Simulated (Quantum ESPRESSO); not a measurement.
# Bands by layer and vacuum level of monolayer T-NbTe2, part 6 of 7

How far below the vacuum do the levels of monolayer T-NbTe2 lie, and where along the normal do they sit? The plain 1×1 cell leaves out the charge-density wave that the real sheet forms. Spin–orbit coupling is left out of the bands unless a step names it.

Quantum ESPRESSO 7.5; DFT, PBEsol, plane waves, ultrasoft GBRV pseudopotentials, scalar-relativistic (the session's first sound run).

So far, work function, upper face (eV): step 5 (planar potential and vacuum level) 4.70; step 8 (LDA ultrasoft GBRV, potentials gbrv-LDA-1.5) 4.89.

### Step 9. With LDA

Level of this step: DFT, LDA, plane waves, ultrasoft GBRV pseudopotentials, scalar-relativistic (Quantum ESPRESSO).

The run is repeated with LDA on the same cell, to see how much the levels hang on the functional.

The input, bands.in:

```
&control
  calculation = 'bands'
  prefix = 'pes'
  outdir = './tmp'
  pseudo_dir = './pp'
  verbosity = 'high'
/
&system
  ibrav = 0
  nat = 3
  ntyp = 2
  ecutwfc = 40.0
  ecutrho = 200.0
  occupations = 'smearing'
  nbnd = 21
  smearing = 'fd'
  degauss = 0.00367
/
&electrons
  conv_thr = 1.8e-08
  mixing_beta = 0.3
  electron_maxstep = 120
  mixing_mode = 'local-TF'
  diago_full_acc = .true.
/
ATOMIC_SPECIES
Te 127.6000 te_lda_v1.uspp.F.UPF
Nb 92.9064 nb_lda_v1.uspp.F.UPF
CELL_PARAMETERS angstrom
 3.720463970 0.000000000 0.000000000
 -1.860231990 3.222014810 0.000000000
 0.000000000 0.000000000 18.636577900
ATOMIC_POSITIONS crystal
Te 0.333333330 0.666666670 0.596074020
Nb 0.000000000 0.000000000 0.500000000
Te 0.666666670 0.333333330 0.403925980
K_POINTS crystal
48
 0.33333333 0.33333333 0.00000000 1
 0.31666667 0.31666667 0.00000000 1
 0.30000000 0.30000000 0.00000000 1
 0.28333333 0.28333333 0.00000000 1
 0.26666667 0.26666667 0.00000000 1
 0.25000000 0.25000000 0.00000000 1
 ! [... 40 more points ...]
 0.36666667 0.26666667 0.00000000 1
 0.35000000 0.30000000 0.00000000 1
```

The run is started by

```bash
OMP_NUM_THREADS=1 mpirun -n 4 pw.x -nk 4 -in bands.in > bands.out
```

What it wrote:

```text
[banner, memory and clock lines left out]
Program PWSCF v.7.5 starts

          URL

     Atomic positions and unit cell read from directory:
     ./tmp/pes.save/

     Message from routine setup:
     using ibrav=0 with symmetry is DISCOURAGED, use correct ibrav instead

     G-vector sticks info

     bravais-lattice index     =            0
     lattice parameter (alat)  =       7.0307  a.u.
     unit-cell volume          =    1507.6044 (a.u.)^3
     number of atoms/cell      =            3
     number of atomic types    =            2
     number of electrons       =        25.00
     number of Kohn-Sham states=           21
     kinetic-energy cutoff     =      40.0000  Ry
     charge density cutoff     =     200.0000  Ry
     Exchange-correlation= SLA  PZ   NOGX NOGC
                           (   1   1   0   0   0   0   0)

     celldm(1)=   7.030658  celldm(2)=   0.000000  celldm(3)=   0.000000
     celldm(4)=   0.000000  celldm(5)=   0.000000  celldm(6)=   0.000000

     crystal axes: (cart. coord. in units of alat)
               a(1) = (   1.000000   0.000000   0.000000 )
               a(2) = (  -0.500000   0.866025   0.000000 )
               a(3) = (   0.000000   0.000000   5.009208 )

     reciprocal axes: (cart. coord. in units 2 pi/alat)
               b(1) = (  1.000000  0.577351 -0.000000 )
               b(2) = (  0.000000  1.154701  0.000000 )
               b(3) = (  0.000000 -0.000000  0.199632 )

     PseudoPot. # 1 for Te read from file:
     ./pp/te_lda_v1.uspp.F.UPF
     Pseudo is Ultrasoft + core correction, Zval =  6.0
     Generated by new atomic code, or converted to UPF format
     Using radial grid of  891 points,  5 beta functions with:
                l(1) =   0
                l(2) =   0
                l(3) =   1
                l(4) =   1
                l(5) =   2
     Q(r) pseudized with  6 coefficients,  rinner =    1.800   1.800   1.800
                                                       1.800   1.800

     PseudoPot. # 2 for Nb read from file:
     ./pp/nb_lda_v1.uspp.F.UPF
     Pseudo is Ultrasoft + core correction, Zval = 13.0
     Generated by new atomic code, or converted to UPF format
     Using radial grid of  887 points,  6 beta functions with:
                l(1) =   0
                l(2) =   0
                l(3) =   1
                l(4) =   1
                l(5) =   2
                l(6) =   2
     Q(r) pseudized with  6 coefficients,  rinner =    1.000   1.000   1.000
                                                       1.000   1.000

     atomic species   valence    mass     pseudopotential
     Te                6.00   127.60000     Te( 1.00)
     Nb               13.00    92.90640     Nb( 1.00)

     12 Sym. Ops., with inversion, found

                                    s                        frac. trans.

      isym =  1     identity

 cryst.   s( 1) = (     1          0          0      )
                  (     0          1          0      )
                  (     0          0          1      )

 cart.    s( 1) = (  1.0000000 -0.0000000  0.0000000 )
                  (  0.0000000  1.0000000  0.0000000 )
                  (  0.0000000  0.0000000  1.0000000 )

      isym =  2     180 deg rotation - cart. axis [1,0,0]

 cryst.   s( 2) = (     1          0          0      )
                  (    -1         -1          0      )
                  (     0          0         -1      )

 cart.    s( 2) = (  1.0000000  0.0000000  0.0000000 )
                  (  0.0000000 -1.0000000  0.0000000 )
                  (  0.0000000  0.0000000 -1.0000000 )

      isym =  3     120 deg rotation - cryst. axis [0,0,1]

 cryst.   s( 3) = (     0          1          0      )
                  (    -1         -1          0      )
                  (     0          0          1      )

 cart.    s( 3) = ( -0.5000000 -0.8660258  0.0000000 )
                  (  0.8660250 -0.5000000  0.0000000 )
                  (  0.0000000  0.0000000  1.0000000 )

      isym =  4     120 deg rotation - cryst. axis [0,0,-1]

 cryst.   s( 4) = (    -1         -1          0      )
                  (     1          0          0      )
                  (     0          0          1      )

 cart.    s( 4) = ( -0.5000000  0.8660258  0.0000000 )
                  ( -0.8660250 -0.5000000  0.0000000 )
                  (  0.0000000  0.0000000  1.0000000 )

      isym =  5     180 deg rotation - cryst. axis [0,1,0]

 cryst.   s( 5) = (    -1         -1          0      )
[...]
cart.    s( 5) = ( -0.5000000 -0.8660258  0.0000000 )
[...]
isym =  6     180 deg rotation - cryst. axis [1,1,0]

 cryst.   s( 6) = (     0          1          0      )
[...]
cart.    s( 6) = ( -0.5000000  0.8660258  0.0000000 )
[...]
isym =  7     inversion

 cryst.   s( 7) = (    -1          0          0      )
[...]
cart.    s( 7) = ( -1.0000000  0.0000000  0.0000000 )
[...]
isym =  8     inv. 180 deg rotation - cart. axis [1,0,0]

 cryst.   s( 8) = (    -1          0          0      )
[...]
cart.    s( 8) = ( -1.0000000 -0.0000000  0.0000000 )
[...]
isym =  9     inv. 120 deg rotation - cryst. axis [0,0,1]

 cryst.   s( 9) = (     0         -1          0      )
[...]
cart.    s( 9) = (  0.5000000  0.8660258  0.0000000 )
[...]
isym = 10     inv. 120 deg rotation - cryst. axis [0,0,-1]

 cryst.   s(10) = (     1          1          0      )
[...]
cart.    s(10) = (  0.5000000 -0.8660258  0.0000000 )
[...]
isym = 11     inv. 180 deg rotation - cryst. axis [0,1,0]

 cryst.   s(11) = (     1          1          0      )
                  (     0         -1          0      )
                  (     0          0          1      )

 cart.    s(11) = (  0.5000000  0.8660258  0.0000000 )
                  (  0.8660250 -0.5000000  0.0000000 )
                  (  0.0000000  0.0000000  1.0000000 )

      isym = 12     inv. 180 deg rotation - cryst. axis [1,1,0]

 cryst.   s(12) = (     0         -1          0      )
                  (    -1          0          0      )
                  (     0          0          1      )

 cart.    s(12) = (  0.5000000 -0.8660258  0.0000000 )
                  ( -0.8660250 -0.5000000  0.0000000 )
                  (  0.0000000  0.0000000  1.0000000 )

   Cartesian axes

     site n.     atom                  positions (alat units)
         1        Te     tau(   1) = (  -0.0000000   0.5773500   2.9858588  )
         2        Nb     tau(   2) = (   0.0000000   0.0000000   2.5046040  )
[...]
k(   10) = (   0.1833333   0.3175428   0.0000000), wk =   0.0416667
        k(   11) = (   0.1666667   0.2886753   0.0000000), wk =   0.0416667
        k(   12) = (   0.1500000   0.2598077   0.0000000), wk =   0.0416667
        k(   13) = (   0.1333333   0.2309402   0.0000000), wk =   0.0416667
        k(   14) = (   0.1166667   0.2020727   0.0000000), wk =   0.0416667
        k(   15) = (   0.1000000   0.1732052   0.0000000), wk =   0.0416667
        k(   16) = (   0.0833333   0.1443376   0.0000000), wk =   0.0416667
[...]
cryst. coord.
[...]
k(   41) = (   0.4666667   0.0666667   0.0000000), wk =   0.0416667
        k(   42) = (   0.4500000   0.1000000   0.0000000), wk =   0.0416667
        k(   43) = (   0.4333333   0.1333333   0.0000000), wk =   0.0416667
        k(   44) = (   0.4166667   0.1666667   0.0000000), wk =   0.0416667
        k(   45) = (   0.4000000   0.2000000   0.0000000), wk =   0.0416667
        k(   46) = (   0.3833333   0.2333333   0.0000000), wk =   0.0416667
        k(   47) = (   0.3666667   0.2666667   0.0000000), wk =   0.0416667
        k(   48) = (   0.3500000   0.3000000   0.0000000), wk =   0.0416667

     Dense  grid:    72027 G-vectors     FFT dimensions: (  32,  32, 160)

     Smooth grid:    51531 G-vectors     FFT dimensions: (  30,  30, 144)

     Dynamical RAM for                 wfc:       2.06 MB

     Dynamical RAM for     wfc (w. buffer):       2.06 MB

     Dynamical RAM for           str. fact:       2.20 MB

     Dynamical RAM for           local pot:       0.00 MB

     Dynamical RAM for          nlocal pot:       4.32 MB

     Dynamical RAM for                qrad:       2.27 MB

     Dynamical RAM for          rho,v,vnew:       7.05 MB

     Dynamical RAM for           G-vectors:       4.51 MB

     Dynamical RAM for          h,s,v(r/c):       0.08 MB

     Dynamical RAM for          <psi|beta>:       0.01 MB

     Dynamical RAM for                 psi:       4.13 MB

     Dynamical RAM for                hpsi:       4.13 MB

     Dynamical RAM for                spsi:       4.13 MB

     Dynamical RAM for      wfcinit/wfcrot:       4.14 MB

     Dynamical RAM for           addusdens:      52.48 MB

     The potential is recalculated from file :
     ./tmp/pes.save/charge-density

     negative rho (up, down):  2.259E-03 0.000E+00
     Starting wfcs are   21 randomized atomic wfcs

     Band Structure Calculation
     Davidson diagonalization with overlap

     Computing kpt #:     1  of    12 on this pool

     Computing kpt #:     2  of    12 on this pool

     Computing kpt #:     3  of    12 on this pool

     Computing kpt #:     4  of    12 on this pool

     Computing kpt #:     5  of    12 on this pool

     Computing kpt #:     6  of    12 on this pool

     Computing kpt #:     7  of    12 on this pool

     Computing kpt #:     8  of    12 on this pool

     Computing kpt #:     9  of    12 on this pool

     Computing kpt #:    10  of    12 on this pool

     Computing kpt #:    11  of    12 on this pool

     Computing kpt #:    12  of    12 on this pool

     ethr =  7.20E-11,  avg # of iterations = 52.7

     End of band structure calculation

          k = 0.3333 0.5774 0.0000 (  6501 PWs)   bands (ev):

   -55.1060 -31.3048 -31.3048 -31.1580 -10.4538 -10.4538  -4.0625  -3.9300
    -3.9300  -2.6743  -2.3568  -2.3568   1.2246   1.2730   1.2730   3.1872
     3.1872   5.1220   6.7117   6.7117   7.1333

          k = 0.3167 0.5485 0.0000 (  6469 PWs)   bands (ev):

   -55.1061 -31.3106 -31.2984 -31.1581 -10.4735 -10.4481  -4.1858  -3.9335
    -3.7693  -2.6920  -2.3438  -2.3420   1.1472   1.2019   1.4287   2.9751
     3.3987   5.1443   6.5584   6.6818   7.3244

          k = 0.3000 0.5196 0.0000 (  6459 PWs)   bands (ev):

   -55.1062 -31.3151 -31.2918 -31.1585 -10.5011 -10.4656  -4.3008  -3.9334
    -3.5493  -2.7266  -2.3591  -2.2646   1.0689   1.1427   1.5827   2.7672
     3.6073   5.2066   6.3137   6.6434   7.6466

          k = 0.2833 0.4907 0.0000 (  6459 PWs)   bands (ev):

   -55.1064 -31.3180 -31.2852 -31.1591 -10.5369 -10.5090  -4.3563  -3.9288
    -3.3198  -2.7463  -2.4125  -2.1470   0.9999   1.0956   1.7089   2.5868
     3.7907   5.3034   6.1069   6.6010   7.5945

          k = 0.2667 0.4619 0.0000 (  6459 PWs)   bands (ev):

   -55.1067 -31.3193 -31.2787 -31.1601 -10.5809 -10.5789  -4.3484  -3.9189
    -3.0871  -2.7351  -2.5026  -2.0060   0.9303   1.0593   1.7961   2.4541
     3.9219   5.4310   5.9735   6.5536   7.3017

          k = 0.2500 0.4330 0.0000 (  6457 PWs)   bands (ev):

   -55.1071 -31.3188 -31.2723 -31.1614 -10.6738 -10.6325  -4.2775  -3.9021
    -2.8565  -2.6873  -2.6260  -1.8488   0.8477   1.0322   1.8449   2.3768
     3.9767   5.5836   5.9307   6.4814   7.0779

          k = 0.2333 0.4041 0.0000 (  6445 PWs)   bands (ev):

   -55.1075 -31.3164 -31.2660 -31.1630 -10.7903 -10.6907  -4.1474  -3.8758
    -2.7760  -2.6334  -2.6024  -1.6803   0.7449   1.0128   1.8707   2.3427
     3.9500   5.7419   5.9651   6.3645   6.9421

          k = 0.2167 0.3753 0.0000 (  6435 PWs)   bands (ev):

   -55.1081 -31.3123 -31.2601 -31.1648 -10.9233 -10.7543  -3.9642  -3.8371
    -2.9445  -2.4835  -2.4242  -1.5052   0.6264   1.0007   1.8818   2.3409
     3.8595   5.8231   6.0222   6.2934   6.8277

          k = 0.2000 0.3464 0.0000 (  6429 PWs)   bands (ev):

[...]
3.7301   5.7132   6.0254   6.4134   6.6670

          k = 0.1833 0.3175 0.0000 (  6441 PWs)   bands (ev):

[...]
3.5808   5.5163   5.9326   6.4534   6.6600

          k = 0.1667 0.2887 0.0000 (  6443 PWs)   bands (ev):

[...]
3.4240   5.3080   5.7690   6.2572   6.9149

          k = 0.1500 0.2598 0.0000 (  6433 PWs)   bands (ev):

[...]
3.2696   5.1077   5.5761   6.0637   7.1711

          k = 0.1333 0.2309 0.0000 (  6427 PWs)   bands (ev):

[...]
3.1299   4.9214   5.3798   5.8822   7.2643

          k = 0.1167 0.2021 0.0000 (  6415 PWs)   bands (ev):

[...]
3.1199   4.7516   5.1935   5.7145   7.0757

          k = 0.1000 0.1732 0.0000 (  6395 PWs)   bands (ev):

[...]
3.3090   4.5991   5.0243   5.5606   6.8531

          k = 0.0833 0.1443 0.0000 (  6403 PWs)   bands (ev):

[...]
3.4873   4.4636   4.8762   5.4195   6.6066

[...]
k = 0.4667 0.3464 0.0000 (  6462 PWs)   bands (ev):

[...]
3.6458   4.7281   5.1987   6.1589   7.1021

          k = 0.4500 0.3753 0.0000 (  6459 PWs)   bands (ev):

[...]
3.6791   4.9091   5.3208   6.5672   7.0786

          k = 0.4333 0.4041 0.0000 (  6471 PWs)   bands (ev):

[...]
3.7049   5.1214   5.4292   6.9890   7.0032

          k = 0.4167 0.4330 0.0000 (  6473 PWs)   bands (ev):

[...]
3.7134   5.3632   5.4732   6.8712   7.3307

          k = 0.4000 0.4619 0.0000 (  6485 PWs)   bands (ev):

   -55.1064 -31.3272 -31.2752 -31.1592 -10.6132 -10.4364  -4.7122  -3.9195
    -2.9664  -2.6801  -2.4590  -1.9567   0.5533   1.5500   1.6802   2.7144
     3.6950   5.4296   5.6303   6.7887   7.5182

          k = 0.3833 0.4907 0.0000 (  6481 PWs)   bands (ev):

   -55.1063 -31.3223 -31.2829 -31.1588 -10.5631 -10.4340  -4.5609  -3.9170
    -3.2119  -2.7050  -2.4844  -2.0699   0.7235   1.5064   1.5727   2.7315
     3.6388   5.3271   5.9177   6.7526   7.6205

          k = 0.3667 0.5196 0.0000 (  6485 PWs)   bands (ev):

   -55.1062 -31.3169 -31.2906 -31.1583 -10.5165 -10.4352  -4.3915  -3.9192
    -3.4961  -2.7049  -2.4444  -2.1885   0.8981   1.4353   1.4602   2.8321
     3.5346   5.2195   6.2183   6.7401   7.5462

          k = 0.3500 0.5485 0.0000 (  6487 PWs)   bands (ev):

   -55.1061 -31.3110 -31.2981 -31.1581 -10.4783 -10.4414  -4.2084  -3.9244
    -3.7586  -2.6874  -2.3949  -2.2941   1.0754   1.3491   1.3531   2.9918
     3.3805   5.1464   6.5166   6.7302   7.3076

     XML data file, pseudopotentials, collected wavefunctions

                                        0.00s GPU  (     651 calls)
```

The job ended after 15 s (4 MPI ranks of Intel Xeon 6975P-C (Granite Rapids), shared host).

A(k,E), total over k along the path and E. Zero: Fermi level.

Ten even steps from '0' (0.02 eV⁻¹) to '9' (3.44 eV⁻¹), each cell a mean:
```
531001256420002322331111133235
123333321100000133210011112321
113444211100000112222344443211
654322345542223455666544445676
777654443456775432211111111256
111244322224542211000000012311
000001233469997543211111232000
000000123562125555566555310000
000002344631112555433333310000
000133356444344442343222341100
234334654446764465445544455432
886675232244344223223444456778
346753422320001332323444445643
243236742100000024563211111342
964565342100000124454333333459
344310002332223321013211111343
000000000011211000001332233210
000000000000000000000012210000
000000000000000000000000000000
000000000000000000000000000000
000000000000000000000000000000
000000000000000000000000000000
```
Columns: k along the path (Å⁻¹) from 0 to 2.66; rows upwards: E (eV) from -7.7 to 3.07.

Peaks of A(k,E) at the labelled points: for each region the eleven nearest the zero at most, each over 6 % of that point's highest, and the highest may be left out; weight and spread sum the levels within three half widths or 0.3 eV, so near peaks share levels. Peaks of the spectral function, the first 40 of 48 rows:

```csv
point,weight on,E (eV),A (1/eV),weight near the peak,rms spread of levels (eV)
K,total,-4.1,4.464,3,0.062
K,total,-2.5,3.742,3,0.15
K,total,1.12,4.759,3,0.023
K,total,3.06,3.243,2,0
K,top,-4.1,1.309,0.883,0.064
K,top,-2.76,0.922,0.906,0.158
K,top,-2.52,1.016,0.906,0.158
K,top,1.14,0.572,0.354,0.015
K,top,3.06,0.595,0.368,0
K,middle,-4.08,0.562,0.361,0.054
K,middle,-2.48,0.936,0.594,0.061
K,middle,1.12,2.462,1.559,0.023
K,middle,3.06,1.265,0.777,0
Γ,total,-4.76,1.632,1,0
Γ,total,-2.2,3.594,3,0.18
Γ,total,0.04,4.964,3,0.012
Γ,total,0.94,3.451,2,0
Γ,top,-4.76,0.367,0.225,0
Γ,top,-2.18,0.558,0.586,0.191
Γ,top,-1.84,0.611,0.586,0.191
Γ,top,0.04,0.552,0.305,0.012
Γ,top,0.94,1.24,0.758,0
Γ,middle,-4.76,0.607,0.373,0
Γ,middle,-2.2,1.417,0.943,0.109
Γ,middle,0.04,2.017,1.258,0.01
M,total,-5.28,1.673,1,0
M,total,-4.1,1.75,1,0
M,total,-3.1,1.875,1,0
M,total,-2.44,2.002,2,0.272
M,total,-1.9,1.953,2,0.272
M,total,-0.76,2.943,2,0.071
M,total,1.4,1.889,2,0.248
M,total,1.88,1.893,2,0.248
M,top,-5.28,0.484,0.288,0
M,top,-4.1,0.623,0.367,0
M,top,-3.1,0.441,0.23,0
M,top,-2.44,0.459,0.51,0.27
M,top,-1.9,0.545,0.51,0.27
M,top,-0.72,0.78,0.523,0.067
M,top,1.88,0.132,0.077,0.146
```

Levels are drawn here with a half width of 0.2 eV, so heights of A(k,E) don't compare between steps with other widths.

[end of part 6 of 7]

[Logs are printed without paths, hosts, clocks, repeated set-up lines and the standing remarks that a program may print on its own settings, such as how far it seeks lower states.]

[Hosts, paths, dates, database ids (printed as entryN), source tags and the programs' standing remarks are cut or masked in the printed files.]

[Maps of the electrostatic potential energy from the unnamed code leave out the sawtooth potential of an applied field or a dipole correction, so their vacuum need not be flat; work functions include it.]
